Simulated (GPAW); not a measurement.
# Zr on a B site (antisite) in ZrB: the Zr L₃ absorption edge

Aim: near-edge spectra at the defect, next to it and farther off in Zr on a B site (antisite) in ZrB.

Program: GPAW 26.7.0. Level of theory: X-ray absorption from dipole matrix elements to empty bands, plane-wave PAW PBE. Results are calculated unless marked as measured.

Report form: the programs' logs are mostly left out.

### Step 1. The structure

The cell holds 16 atoms: 9 Zr and 7 B. Cell: a = 6.576 Å, b = 6.576 Å, c = 6.576 Å, α = 60.0°, β = 60.0°, γ = 60.0°. It derives from ZrB. Zr on a B site (antisite), neutral, in a 16-site supercell of ZrB.

Structure file:

```
Zr B
1.0
     0.00000    4.65000    4.65000
     4.65000    0.00000    4.65000
     4.65000    4.65000    0.00000
Zr B
9 7
Direct
  0.00000 0.00000 0.00000
  0.00000 0.00000 0.50000
  0.00000 0.50000 0.00000
  0.50000 0.00000 0.00000
  0.00000 0.50000 0.50000
  0.50000 0.00000 0.50000
  0.50000 0.50000 0.00000
  0.50000 0.50000 0.50000
  0.25000 0.25000 0.25000
  0.25000 0.25000 0.75000
  0.25000 0.75000 0.25000
  0.75000 0.25000 0.25000
  0.25000 0.75000 0.75000
  0.75000 0.25000 0.75000
  0.75000 0.75000 0.25000
  0.75000 0.75000 0.75000
```

### Step 2. Relaxation

The cell was built by hand, so its atoms are relaxed first: near-edge features follow bond lengths closely.

Input file relax.py:

```python
import numpy as np
from ase import Atoms
from ase.parallel import parprint, paropen
from gpaw import GPAW, PW, FermiDirac, Mixer, MixerDif, setup_paths
from ase.optimize import BFGS

atoms = Atoms('Zr9B7',
    cell=[[0, 4.65, 4.65],
     [4.65, 0, 4.65],
     [4.65, 4.65, 0]],
    scaled_positions=[[0, 0, 0],
     [0, 0, 0.5],
     [0, 0.5, 0],
     [0.5, 0, 0],
     [0, 0.5, 0.5],
     [0.5, 0, 0.5],
     [0.5, 0.5, 0],
     [0.5, 0.5, 0.5],
     [0.25, 0.25, 0.25],
     [0.25, 0.25, 0.75],
     [0.25, 0.75, 0.25],
     [0.75, 0.25, 0.25],
     [0.25, 0.75, 0.75],
     [0.75, 0.25, 0.75],
     [0.75, 0.75, 0.25],
     [0.75, 0.75, 0.75]],
    magmoms=[0.0, 0.0, 0.0, 0.0, 0.0, 0.0, 0.0, 0.0, 0.5, 0.0, 0.0, 0.0, 0.0, 0.0, 0.0, 0.0],
    pbc=True)
atoms.calc = GPAW(legacy_gpaw=True, mode=PW(400, force_complex_dtype=True), xc='PBE', setups={},
    kpts={'size': (3, 3, 3), 'gamma': True}, occupations=FermiDirac(0.08),
    charge=0, mixer=MixerDif(0.05, 8, 50), maxiter=150,
    convergence={'density': 0.0001, 'eigenstates': 1e-6}, txt='relax.txt')
steps = []
opt = BFGS(atoms, logfile='-')
opt.attach(lambda: steps.append([atoms.get_potential_energy(), float(np.linalg.norm(atoms.get_forces(), axis=1).max())]))
done = opt.run(fmax=0.06, steps=35)
out = dict(done=bool(done), steps=steps, frac=atoms.get_scaled_positions().tolist())
import json
with paropen('out.json', 'w') as f:
    json.dump(out, f)
```

Launch:

```bash
OMP_NUM_THREADS=1 mpirun -n 4 gpaw python relax.py
```

Run time: 2 min. Hardware: 4 MPI ranks of Arm Neoverse V1, shared host; peak memory 0.5 GiB.

In 3 steps the energy fell by 1650 meV (energies extrapolated to zero smearing) and the largest force to 0.001 eV/Å. Atom 2 (Zr; the text counts from 1, the script from 0) is among those that moved most, by 0.13 Å.

### Step 3. Ground state of the crystal

A plain self-consistent run shows whether there is a gap and which moments survive; both decide the set-up of the core-hole run.

Input file scf.py:

```python
import numpy as np
from ase import Atoms
from ase.parallel import parprint, paropen
from gpaw import GPAW, PW, FermiDirac, Mixer, MixerDif, setup_paths
from gpaw.test import gen
setup_paths.insert(0, '.')
gen('Zr', name='nch2p', xcname='PBE', corehole=(2, 1, 0), write_xml=True)
from gpaw.mpi import world
world.barrier()

atoms = Atoms('Zr9B7',
    cell=[[0, 4.65, 4.65],
     [4.65, 0, 4.65],
     [4.65, 4.65, 0]],
    scaled_positions=[[0, 0, 0],
     [0.9862076, 0.9862076, 0.5137924],
     [0.9862076, 0.5137924, 0.9862076],
     [0.5137924, 0.9862076, 0.9862076],
     [0.9862076, 0.5137924, 0.5137924],
     [0.5137924, 0.9862076, 0.5137924],
     [0.5137924, 0.5137924, 0.9862076],
     [0.5, 0.5, 0.5],
     [0.25, 0.25, 0.25],
     [0.25, 0.25, 0.75],
     [0.25, 0.75, 0.25],
     [0.75, 0.25, 0.25],
     [0.25, 0.75, 0.75],
     [0.75, 0.25, 0.75],
     [0.75, 0.75, 0.25],
     [0.75, 0.75, 0.75]],
    magmoms=[0.0, 0.0, 0.0, 0.0, 0.0, 0.0, 0.0, 0.0, 0.5, 0.0, 0.0, 0.0, 0.0, 0.0, 0.0, 0.0],
    pbc=True)
atoms.calc = calc = GPAW(legacy_gpaw=True, mode=PW(400, force_complex_dtype=True), xc='PBE', setups={8: 'nch2p'},
    kpts={'size': (5, 5, 5), 'gamma': True}, occupations=FermiDirac(0.05),
    charge=0, mixer=MixerDif(0.05, 8, 50), maxiter=150,
    convergence={'density': 0.0001, 'eigenstates': 1e-6}, txt='scf.txt')
energy = atoms.get_potential_energy() + calc.get_reference_energy()
ef = calc.get_fermi_level()
out = dict(energy=energy, fermi=ef, forces=atoms.get_forces().tolist(), magmoms=atoms.get_magnetic_moments().tolist())
parprint(f'all-electron energy {energy:.4f} eV, Fermi level {ef:.4f} eV')
ev = np.array([[calc.get_eigenvalues(k, s) for k in range(len(calc.get_ibz_k_points()))] for s in range(calc.get_number_of_spins())])
out['homo'], out['lumo'], out['counts'] = ev[ev < ef].max(), ev[ev > ef].min(), sorted(set((ev < ef).sum((0, 2)).tolist()))
out['filled'] = (ev[:, 0] < ef).sum(1).tolist()
import json
with paropen('out.json', 'w') as f:
    json.dump(out, f)
```

Launch:

```bash
OMP_NUM_THREADS=1 mpirun -n 4 gpaw python scf.py
```

Run time: 1.7 min. Hardware: 4 MPI ranks; peak memory 0.38 GiB; 6.8 min of CPU time.

The mesh shows no gap, so the system is treated as a metal and the core electron is put at the Fermi level (neutral cell).

### Step 4. Cell without a hole, the energy reference

The photon energy needs a difference of total energies, so the cell and mesh of the coming hole run are first run without a hole.

scf.py: that of step 3 with these lines changed.

```diff
@@ -33,3 +33,3 @@
 atoms.calc = calc = GPAW(legacy_gpaw=True, mode=PW(400, force_complex_dtype=True), xc='PBE', setups={8: 'nch2p'},
-    kpts={'size': (5, 5, 5), 'gamma': True}, occupations=FermiDirac(0.05),
+    kpts={'size': (4, 4, 4), 'gamma': True}, occupations=FermiDirac(0.1),
     charge=0, mixer=MixerDif(0.05, 8, 50), maxiter=150,
```

The job ended after 91 s (4 MPI ranks; peak memory 0.54 GiB).

Reference energy: -885837.732 eV with the cores included.

### Step 5. Spectrum with XCH, Zr atom 9

The holes are 6.6 Å apart. In GPAW the data set carries the hole's charge, so charge=0 means a charged cell and charge=-1 a neutral one. The excited electron is kept in the cell, where it fills the lowest empty states and screens the hole. After the field has converged, empty bands are computed with the density fixed and the dipole matrix elements are summed.

The absorber has 6 Zr at 2.45 Å (octahedral; the defect atom itself).

Input file xas.py:

```python
import numpy as np
from ase import Atoms
from ase.parallel import parprint, paropen
from gpaw import GPAW, PW, FermiDirac, Mixer, MixerDif, setup_paths
from gpaw.test import gen
setup_paths.insert(0, '.')
gen('Zr', name='fch2p', xcname='PBE', corehole=(2, 1, 1), write_xml=True)
from gpaw.mpi import world
world.barrier()

atoms = Atoms('Zr9B7',
    cell=[[0, 4.65, 4.65],
     [4.65, 0, 4.65],
     [4.65, 4.65, 0]],
    scaled_positions=[[0, 0, 0],
     [0.9862076, 0.9862076, 0.5137924],
     [0.9862076, 0.5137924, 0.9862076],
     [0.5137924, 0.9862076, 0.9862076],
     [0.9862076, 0.5137924, 0.5137924],
     [0.5137924, 0.9862076, 0.5137924],
     [0.5137924, 0.5137924, 0.9862076],
     [0.5, 0.5, 0.5],
     [0.25, 0.25, 0.25],
     [0.25, 0.25, 0.75],
     [0.25, 0.75, 0.25],
     [0.75, 0.25, 0.25],
     [0.25, 0.75, 0.75],
     [0.75, 0.25, 0.75],
     [0.75, 0.75, 0.25],
     [0.75, 0.75, 0.75]],
    magmoms=[0.0, 0.0, 0.0, 0.0, 0.0, 0.0, 0.0, 0.0, 0.5, 0.0, 0.0, 0.0, 0.0, 0.0, 0.0, 0.0],
    pbc=True)
atoms.calc = calc = GPAW(legacy_gpaw=True, mode=PW(400, force_complex_dtype=True), xc='PBE', setups={8: 'fch2p'},
    kpts={'size': (4, 4, 4), 'gamma': True}, occupations=FermiDirac(0.1),
    charge=-1, mixer=MixerDif(0.05, 8, 50), maxiter=150,
    convergence={'density': 0.0001, 'eigenstates': 1e-6}, txt='scf.txt')
energy = atoms.get_potential_energy() + calc.get_reference_energy()
ef = calc.get_fermi_level()
out = dict(energy=energy, fermi=ef, forces=atoms.get_forces().tolist(), magmoms=atoms.get_magnetic_moments().tolist())
parprint(f'all-electron energy {energy:.4f} eV, Fermi level {ef:.4f} eV')
ev = np.array([[calc.get_eigenvalues(k, s) for k in range(len(calc.get_ibz_k_points()))] for s in range(calc.get_number_of_spins())])
out['homo'], out['lumo'], out['counts'] = ev[ev < ef].max(), ev[ev > ef].min(), sorted(set((ev < ef).sum((0, 2)).tolist()))
out['filled'] = (ev[:, 0] < ef).sum(1).tolist()

from ase.units import Ha
from gpaw.xas import dipole_matrix_elements
nb = int(calc.get_number_of_electrons() / 2) + 141
top, nb = nb, nb + 8 + nb // 12
nscf = calc.fixed_density(kpts={'size': (5, 5, 5), 'gamma': True}, nbands=nb,
    convergence={'bands': top, 'eigenstates': 5e-3}, maxiter=60, txt='nscf.txt')
cell = atoms.cell.array
ops = [cell.T @ U.T @ np.linalg.inv(cell.T) for U in nscf.wfs.kd.symmetry.op_scc]
E = np.arange(-6, 28, 0.1)
fwhm = np.interp(E, [4, 25], [1.57, 3.5])
Y, X, zero, highest = 0, 0, 1e9, 1e9
for spin in range(nscf.get_number_of_spins()):
    wfs = nscf.wfs
    mine = wfs.bd.get_slice()  # this rank's bands
    A = dipole_matrix_elements(wfs.setups[8])
    eps = np.zeros((wfs.kd.nibzkpts, nb))
    d = np.zeros((3, A.shape[1], wfs.kd.nibzkpts, nb), complex)
    for kpt in wfs.kpt_u:
        if kpt.s == spin and 8 in kpt.P_ani:
            eps[kpt.k, mine] = kpt.eps_n * Ha
            d[:, :, kpt.k, mine] = (kpt.weight * wfs.nspins / 2) ** 0.5 * np.inner(A, kpt.P_ani[8])
    world.sum(eps)
    world.sum(d)
    T = np.einsum('amkn,bmkn->abkn', d, d.conj()).real
    T = sum(np.einsum('ai,ijkn,bj->abkn', R, T, R) for R in ops) / len(ops)
    empty = eps > ef
    zero, highest = min(zero, eps[empty].min()), min(highest, eps[:, top - 1].min())
    lines = [(eps, T, empty)] if spin == 0 else lines + [(eps, T, empty)]
for eps, T, empty in lines:
    f = np.einsum('aakn->akn', T).reshape(3, -1)
    x = eps.ravel() - zero
    w = np.interp(x, E, fwhm) / 2.35482
    g = np.exp(-0.5 * ((E[:, None] - x) / w) ** 2) / (w * (2 * np.pi) ** 0.5)
    Y = Y + (f * empty.ravel()) @ g.T
    X = X + (f * ~empty.ravel()) @ g.T
out.update(E=E.round(2).tolist(), xas=Y.tolist(), xes=X.tolist(), zero=zero, valid=highest - zero, nk=len(eps), nb=nb)
for i in range(0, len(E), 10):
    parprint(f'{E[i]:7.2f}', *(f'{v:10.3e}' for v in Y[:, i]))
import json
with paropen('out.json', 'w') as f:
    json.dump(out, f)
```

Launch:

```bash
OMP_NUM_THREADS=1 mpirun -n 4 gpaw python xas.py
```

Elapsed: 3.2 min, on 4 MPI ranks; peak memory 0.56 GiB; 13 min of CPU time.

The Zr L₃ spectrum, Zr atom 9, excited-electron core hole (neutral cell) (energy from the lowest empty level; intensity scaled to a mean of 1 over the first 20 eV):

| E (eV) | intensity |
| --- | --- |
| -2.0 | 0.00 |
| -1.0 | 0.13 |
| 0.0 | 1.18 |
| 1.0 | 2.36 |
| 2.0 | 2.40 |
| 3.0 | 1.60 |
| 4.0 | 0.71 |
| 5.0 | 0.90 |
| 6.0 | 1.23 |
| 7.0 | 1.08 |
| 8.0 | 0.79 |
| 9.0 | 0.47 |
| 10.0 | 0.54 |
| 11.0 | 0.76 |
| 12.0 | 0.75 |
| 13.0 | 0.63 |
| 14.0 | 0.60 |
| 15.0 | 0.73 |
| 16.0 | 0.89 |
| 17.0 | 0.92 |
| 18.0 | 0.83 |
| 19.0 | 0.73 |
| 20.0 | 0.69 |
| 21.0 | 0.67 |
| 22.0 | 0.64 |
| 23.0 | 0.58 |
| 24.0 | 0.51 |
| 25.0 | 0.45 |
| 26.0 | 0.43 |
| 27.0 | 0.43 |

Main maxima below 27 eV (height): 1.6 eV (2.45), 6.0 eV (1.23), 11.4 eV (0.79) and 16.8 eV (0.93). At an L edge the dipole rule selects empty d (and weakly s) states on the absorber, and the strong line at the onset measures the empty part of its d band.

The energy difference (zero at 2237 eV) isn't read as a photon energy: for so heavy an absorber the terms left out (core spin–orbit splitting, the hole's spin, the functional's error) amount to tens of eV or more.

### Step 6. Cell without a hole, the energy reference

The absorbing element, whose data set is made anew, changes for the next run, so it gets a reference energy of its own.

scf.py: that of step 4 with these lines changed.

```diff
@@ -6,3 +6,3 @@
 setup_paths.insert(0, '.')
-gen('Zr', name='nch2p', xcname='PBE', corehole=(2, 1, 0), write_xml=True)
+gen('B', name='nch1s', xcname='PBE', corehole=(1, 0, 0), write_xml=True)
 from gpaw.mpi import world
@@ -32,3 +32,3 @@
     pbc=True)
-atoms.calc = calc = GPAW(legacy_gpaw=True, mode=PW(400, force_complex_dtype=True), xc='PBE', setups={8: 'nch2p'},
+atoms.calc = calc = GPAW(legacy_gpaw=True, mode=PW(400, force_complex_dtype=True), xc='PBE', setups={9: 'nch1s'},
     kpts={'size': (4, 4, 4), 'gamma': True}, occupations=FermiDirac(0.1),
```

Launch:

```bash
OMP_NUM_THREADS=1 mpirun -n 4 gpaw python scf.py
```

The job ended after 3.4 min (4 MPI ranks; peak memory 0.57 GiB).

Reference energy: -885837.732 eV with the cores included.

### Step 7. Spectrum with XCH, B atom 10

The holes are 6.6 Å apart. The excited electron is kept in the cell, where it fills the lowest empty states and screens the hole. After the field has converged, empty bands are computed with the density fixed and the dipole matrix elements are summed.

The absorber has 6 Zr at 2.33 Å (octahedral; 3.3 Å from the defect atom).

xas.py: that of step 5 with these lines changed.

```diff
@@ -6,3 +6,3 @@
 setup_paths.insert(0, '.')
-gen('Zr', name='fch2p', xcname='PBE', corehole=(2, 1, 1), write_xml=True)
+gen('B', name='fch1s', xcname='PBE', corehole=(1, 0, 1), write_xml=True)
 from gpaw.mpi import world
@@ -32,3 +32,3 @@
     pbc=True)
-atoms.calc = calc = GPAW(legacy_gpaw=True, mode=PW(400, force_complex_dtype=True), xc='PBE', setups={8: 'fch2p'},
+atoms.calc = calc = GPAW(legacy_gpaw=True, mode=PW(400, force_complex_dtype=True), xc='PBE', setups={9: 'fch1s'},
     kpts={'size': (4, 4, 4), 'gamma': True}, occupations=FermiDirac(0.1),
@@ -53,3 +53,3 @@
 E = np.arange(-6, 28, 0.1)
-fwhm = np.interp(E, [4, 25], [1.57, 3.5])
+fwhm = np.interp(E, [4, 25], [0.9, 3.5])
 Y, X, zero, highest = 0, 0, 1e9, 1e9
@@ -58,3 +58,3 @@
     mine = wfs.bd.get_slice()  # this rank's bands
-    A = dipole_matrix_elements(wfs.setups[8])
+    A = dipole_matrix_elements(wfs.setups[9])
     eps = np.zeros((wfs.kd.nibzkpts, nb))
@@ -62,5 +62,5 @@
     for kpt in wfs.kpt_u:
-        if kpt.s == spin and 8 in kpt.P_ani:
+        if kpt.s == spin and 9 in kpt.P_ani:
             eps[kpt.k, mine] = kpt.eps_n * Ha
-            d[:, :, kpt.k, mine] = (kpt.weight * wfs.nspins / 2) ** 0.5 * np.inner(A, kpt.P_ani[8])
+            d[:, :, kpt.k, mine] = (kpt.weight * wfs.nspins / 2) ** 0.5 * np.inner(A, kpt.P_ani[9])
     world.sum(eps)
```

Launch:

```bash
OMP_NUM_THREADS=1 mpirun -n 4 gpaw python xas.py
```

The job ended after 7.9 min (4 MPI ranks; peak memory 0.9 GiB; 32 min of CPU time).

The B K spectrum, B atom 10, excited-electron core hole (neutral cell) (energy from the lowest empty level; intensity scaled to a mean of 1 over the first 20 eV):

| E (eV) | isotropic | ε ∥ x | ε ∥ z |
| --- | --- | --- | --- |
| -2.0 | 0.00 | 0.00 | 0.00 |
| -1.5 | 0.00 | 0.00 | 0.00 |
| -1.0 | 0.00 | 0.00 | 0.00 |
| -0.5 | 0.09 | 0.08 | 0.11 |
| 0.0 | 0.42 | 0.39 | 0.48 |
| 0.5 | 0.84 | 0.97 | 0.58 |
| 1.0 | 1.15 | 1.48 | 0.49 |
| 1.5 | 1.17 | 1.46 | 0.58 |
| 2.0 | 1.07 | 1.21 | 0.78 |
| 2.5 | 0.97 | 0.91 | 1.08 |
| 3.0 | 0.89 | 0.73 | 1.20 |
| 3.5 | 0.79 | 0.64 | 1.08 |
| 4.0 | 0.86 | 0.76 | 1.06 |
| 4.5 | 1.19 | 1.16 | 1.26 |
| 5.0 | 1.35 | 1.31 | 1.42 |
| 5.5 | 1.43 | 1.30 | 1.70 |
| 6.0 | 1.46 | 1.30 | 1.78 |
| 6.5 | 1.24 | 1.23 | 1.25 |
| 7.0 | 1.07 | 1.19 | 0.85 |
| 7.5 | 0.98 | 1.13 | 0.67 |
| 8.0 | 0.78 | 0.95 | 0.46 |
| 8.5 | 0.64 | 0.77 | 0.39 |
| 9.0 | 0.64 | 0.72 | 0.49 |
| 9.5 | 0.72 | 0.78 | 0.59 |
| 10.0 | 0.85 | 0.92 | 0.70 |
| 10.5 | 1.06 | 1.13 | 0.92 |
| 11.0 | 1.30 | 1.35 | 1.22 |
| 11.5 | 1.47 | 1.47 | 1.47 |
| 12.0 | 1.51 | 1.47 | 1.59 |
| 12.5 | 1.43 | 1.36 | 1.57 |
| 13.0 | 1.30 | 1.21 | 1.47 |
| 13.5 | 1.20 | 1.11 | 1.38 |
| 14.0 | 1.17 | 1.08 | 1.34 |
| 14.5 | 1.17 | 1.10 | 1.32 |
| 15.0 | 1.16 | 1.09 | 1.29 |
| 15.5 | 1.10 | 1.03 | 1.22 |
| 16.0 | 1.01 | 0.95 | 1.12 |
| 16.5 | 0.92 | 0.88 | 0.99 |
| 17.0 | 0.82 | 0.81 | 0.84 |
| 17.5 | 0.72 | 0.74 | 0.68 |
| 18.0 | 0.62 | 0.66 | 0.54 |
| 18.5 | 0.53 | 0.58 | 0.44 |
| 19.0 | 0.47 | 0.51 | 0.39 |
| 19.5 | 0.42 | 0.45 | 0.36 |
| 20.0 | 0.39 | 0.40 | 0.35 |
| 20.5 | 0.36 | 0.37 | 0.35 |
| 21.0 | 0.34 | 0.35 | 0.34 |
| 21.5 | 0.33 | 0.33 | 0.32 |
| 22.0 | 0.33 | 0.33 | 0.32 |
| 22.5 | 0.34 | 0.34 | 0.32 |
| 23.0 | 0.36 | 0.37 | 0.34 |
| 23.5 | 0.39 | 0.41 | 0.37 |
| 24.0 | 0.44 | 0.45 | 0.40 |
| 24.5 | 0.48 | 0.50 | 0.45 |
| 25.0 | 0.53 | 0.55 | 0.49 |
| 25.5 | 0.57 | 0.59 | 0.53 |
| 26.0 | 0.61 | 0.63 | 0.58 |
| 26.5 | 0.65 | 0.67 | 0.63 |
| 27.0 | 0.70 | 0.70 | 0.70 |
| 27.5 | 0.75 | 0.74 | 0.77 |

Main maxima below 24 eV (height): 1.3 eV (1.17), 5.8 eV (1.48) and 11.9 eV (1.51). A K edge sees empty p states on the absorber.

The total-energy difference is 185.38 eV. The functional leaves an error of a few eV in such absolute values.

### Step 8. Spectrum with XCH, B atom 16

The absorber has 6 Zr at 2.20 Å (octahedral; 4.7 Å from the defect atom).

xas.py: that of step 7 with these lines changed.

```diff
@@ -32,3 +32,3 @@
     pbc=True)
-atoms.calc = calc = GPAW(legacy_gpaw=True, mode=PW(400, force_complex_dtype=True), xc='PBE', setups={9: 'fch1s'},
+atoms.calc = calc = GPAW(legacy_gpaw=True, mode=PW(400, force_complex_dtype=True), xc='PBE', setups={15: 'fch1s'},
     kpts={'size': (4, 4, 4), 'gamma': True}, occupations=FermiDirac(0.1),
@@ -58,3 +58,3 @@
     mine = wfs.bd.get_slice()  # this rank's bands
-    A = dipole_matrix_elements(wfs.setups[9])
+    A = dipole_matrix_elements(wfs.setups[15])
     eps = np.zeros((wfs.kd.nibzkpts, nb))
@@ -62,5 +62,5 @@
     for kpt in wfs.kpt_u:
-        if kpt.s == spin and 9 in kpt.P_ani:
+        if kpt.s == spin and 15 in kpt.P_ani:
             eps[kpt.k, mine] = kpt.eps_n * Ha
-            d[:, :, kpt.k, mine] = (kpt.weight * wfs.nspins / 2) ** 0.5 * np.inner(A, kpt.P_ani[9])
+            d[:, :, kpt.k, mine] = (kpt.weight * wfs.nspins / 2) ** 0.5 * np.inner(A, kpt.P_ani[15])
     world.sum(eps)
```

It took 3.5 min on 4 MPI ranks; peak memory 0.54 GiB.

The B K spectrum, B atom 16, excited-electron core hole (neutral cell) (energy from the lowest empty level; intensity scaled to a mean of 1 over the first 20 eV):

| E (eV) | intensity |
| --- | --- |
| -2.0 | 0.00 |
| -1.4 | 0.00 |
| -0.8 | 0.02 |
| -0.2 | 0.23 |
| 0.4 | 0.80 |
| 1.0 | 0.74 |
| 1.6 | 0.56 |
| 2.2 | 0.66 |
| 2.8 | 0.56 |
| 3.4 | 0.66 |
| 4.0 | 0.93 |
| 4.6 | 1.34 |
| 5.2 | 1.33 |
| 5.8 | 1.56 |
| 6.4 | 2.00 |
| 7.0 | 2.68 |
| 7.6 | 2.56 |
| 8.2 | 1.38 |
| 8.8 | 0.57 |
| 9.4 | 0.33 |
| 10.0 | 0.26 |
| 10.6 | 0.32 |
| 11.2 | 0.51 |
| 11.8 | 0.78 |
| 12.4 | 1.03 |
| 13.0 | 1.15 |
| 13.6 | 1.13 |
| 14.2 | 1.11 |
| 14.8 | 1.15 |
| 15.4 | 1.16 |
| 16.0 | 1.12 |
| 16.6 | 1.03 |
| 17.2 | 0.91 |
| 17.8 | 0.78 |
| 18.4 | 0.69 |
| 19.0 | 0.65 |
| 19.6 | 0.66 |
| 20.2 | 0.65 |
| 20.8 | 0.61 |
| 21.4 | 0.55 |
| 22.0 | 0.49 |
| 22.6 | 0.46 |
| 23.2 | 0.47 |
| 23.8 | 0.49 |
| 24.4 | 0.52 |
| 25.0 | 0.55 |
| 25.6 | 0.56 |
| 26.2 | 0.58 |
| 26.8 | 0.60 |
| 27.4 | 0.64 |

Main maxima below 24 eV (height): 0.7 eV (0.91), 2.0 eV (0.67), 7.3 eV (2.81) and 15.3 eV (1.17). 

The total-energy difference is 185.13 eV.

### Step 9. Site by site

| atom | surroundings | onset shift (eV) | energy of the highest intensity below 24 eV |
| --- | --- | --- | --- |
| 10 | 6 Zr at 2.33 Å (octahedral; 3.3 Å from the defect atom) | +0.00 | 11.9 |
| 16 | 6 Zr at 2.20 Å (octahedral; 4.7 Å from the defect atom) | -0.25 | 7.3 |

On one energy scale, from the first site's zero:

| E (eV) | atom 10 | atom 16 |
| --- | --- | --- |
| -2.0 | 0.00 | 0.00 |
| -1.0 | 0.00 | 0.02 |
| 0.0 | 0.42 | 0.66 |
| 1.0 | 1.15 | 0.58 |
| 2.0 | 1.07 | 0.65 |
| 3.0 | 0.89 | 0.62 |
| 4.0 | 0.86 | 1.13 |
| 5.0 | 1.35 | 1.33 |
| 6.0 | 1.46 | 1.87 |
| 7.0 | 1.07 | 2.81 |
| 8.0 | 0.78 | 1.28 |
| 9.0 | 0.64 | 0.36 |
| 10.0 | 0.85 | 0.27 |
| 11.0 | 1.30 | 0.53 |
| 12.0 | 1.51 | 0.98 |
| 13.0 | 1.30 | 1.15 |
| 14.0 | 1.17 | 1.11 |
| 15.0 | 1.16 | 1.17 |
| 16.0 | 1.01 | 1.08 |
| 17.0 | 0.82 | 0.90 |
| 18.0 | 0.62 | 0.71 |
| 19.0 | 0.47 | 0.65 |
| 20.0 | 0.39 | 0.65 |
| 21.0 | 0.34 | 0.56 |
| 22.0 | 0.33 | 0.48 |
| 23.0 | 0.36 | 0.47 |
| 24.0 | 0.44 | 0.52 |
| 25.0 | 0.53 | 0.55 |
| 26.0 | 0.61 | 0.58 |
| 27.0 | 0.70 | 0.63 |

### Step 10. Summary of results

```
absorber and edge             : Zr L₃, atom 9 of the ground-state input (counted from 1)
surroundings                  : 6 Zr at 2.45 Å (octahedral; the defect atom itself)
highest intensity below 24 eV : 1.6 eV above the zero, height 2.45
```

**Reading.** The Zr L₃ edge of atom 9, with 6 Zr at 2.45 Å (octahedral; the defect atom itself), has its highest intensity of the first 24 eV at 1.6 eV above the zero, 2.5 times the mean level of the first 20 eV (Gaussian full width 1.57 eV up to 4 eV, rising linearly to 3.5 eV at 25 eV). The B K spectra of the 2 sites differ in shape by up to 44 % r.m.s. after the best shift, and their zeros spread over 0.25 eV. The hole lies in one spin channel, while the script sums the empty states of both and takes the lower zero; where the two channels are split, this blurs and shifts the curve. Only the L₃ part is meant: spin–orbit coupling of the core level isn't computed and the L₂ copy isn't added. The script folds with a Gaussian, whereas the core hole's own line is a Lorentzian, so the onset is too steep and the first peak too high. The starting moments shrank to 0.00 μB or less, so this is hardly a magnetic state. In so small a cell the defects form an ordered array, and no site is far from one.

[Logs are printed without paths, hosts, clocks, repeated set-up lines and the standing remarks that a program may print on its own settings, such as how far it seeks lower states.]

[Hosts, paths, dates, database ids (printed as entryN), source tags and the programs' standing remarks are cut or masked in the printed files.]

[Lists of maxima count a maximum above −3 eV only where it reaches 4 % of the highest in the window and stands out from its surroundings by 2 % of it (1.5 % where it reaches 55 %); shoulders and weaker maxima are passed over, and of the rest the first, up to two pre-edge ones and the few strongest are named.]
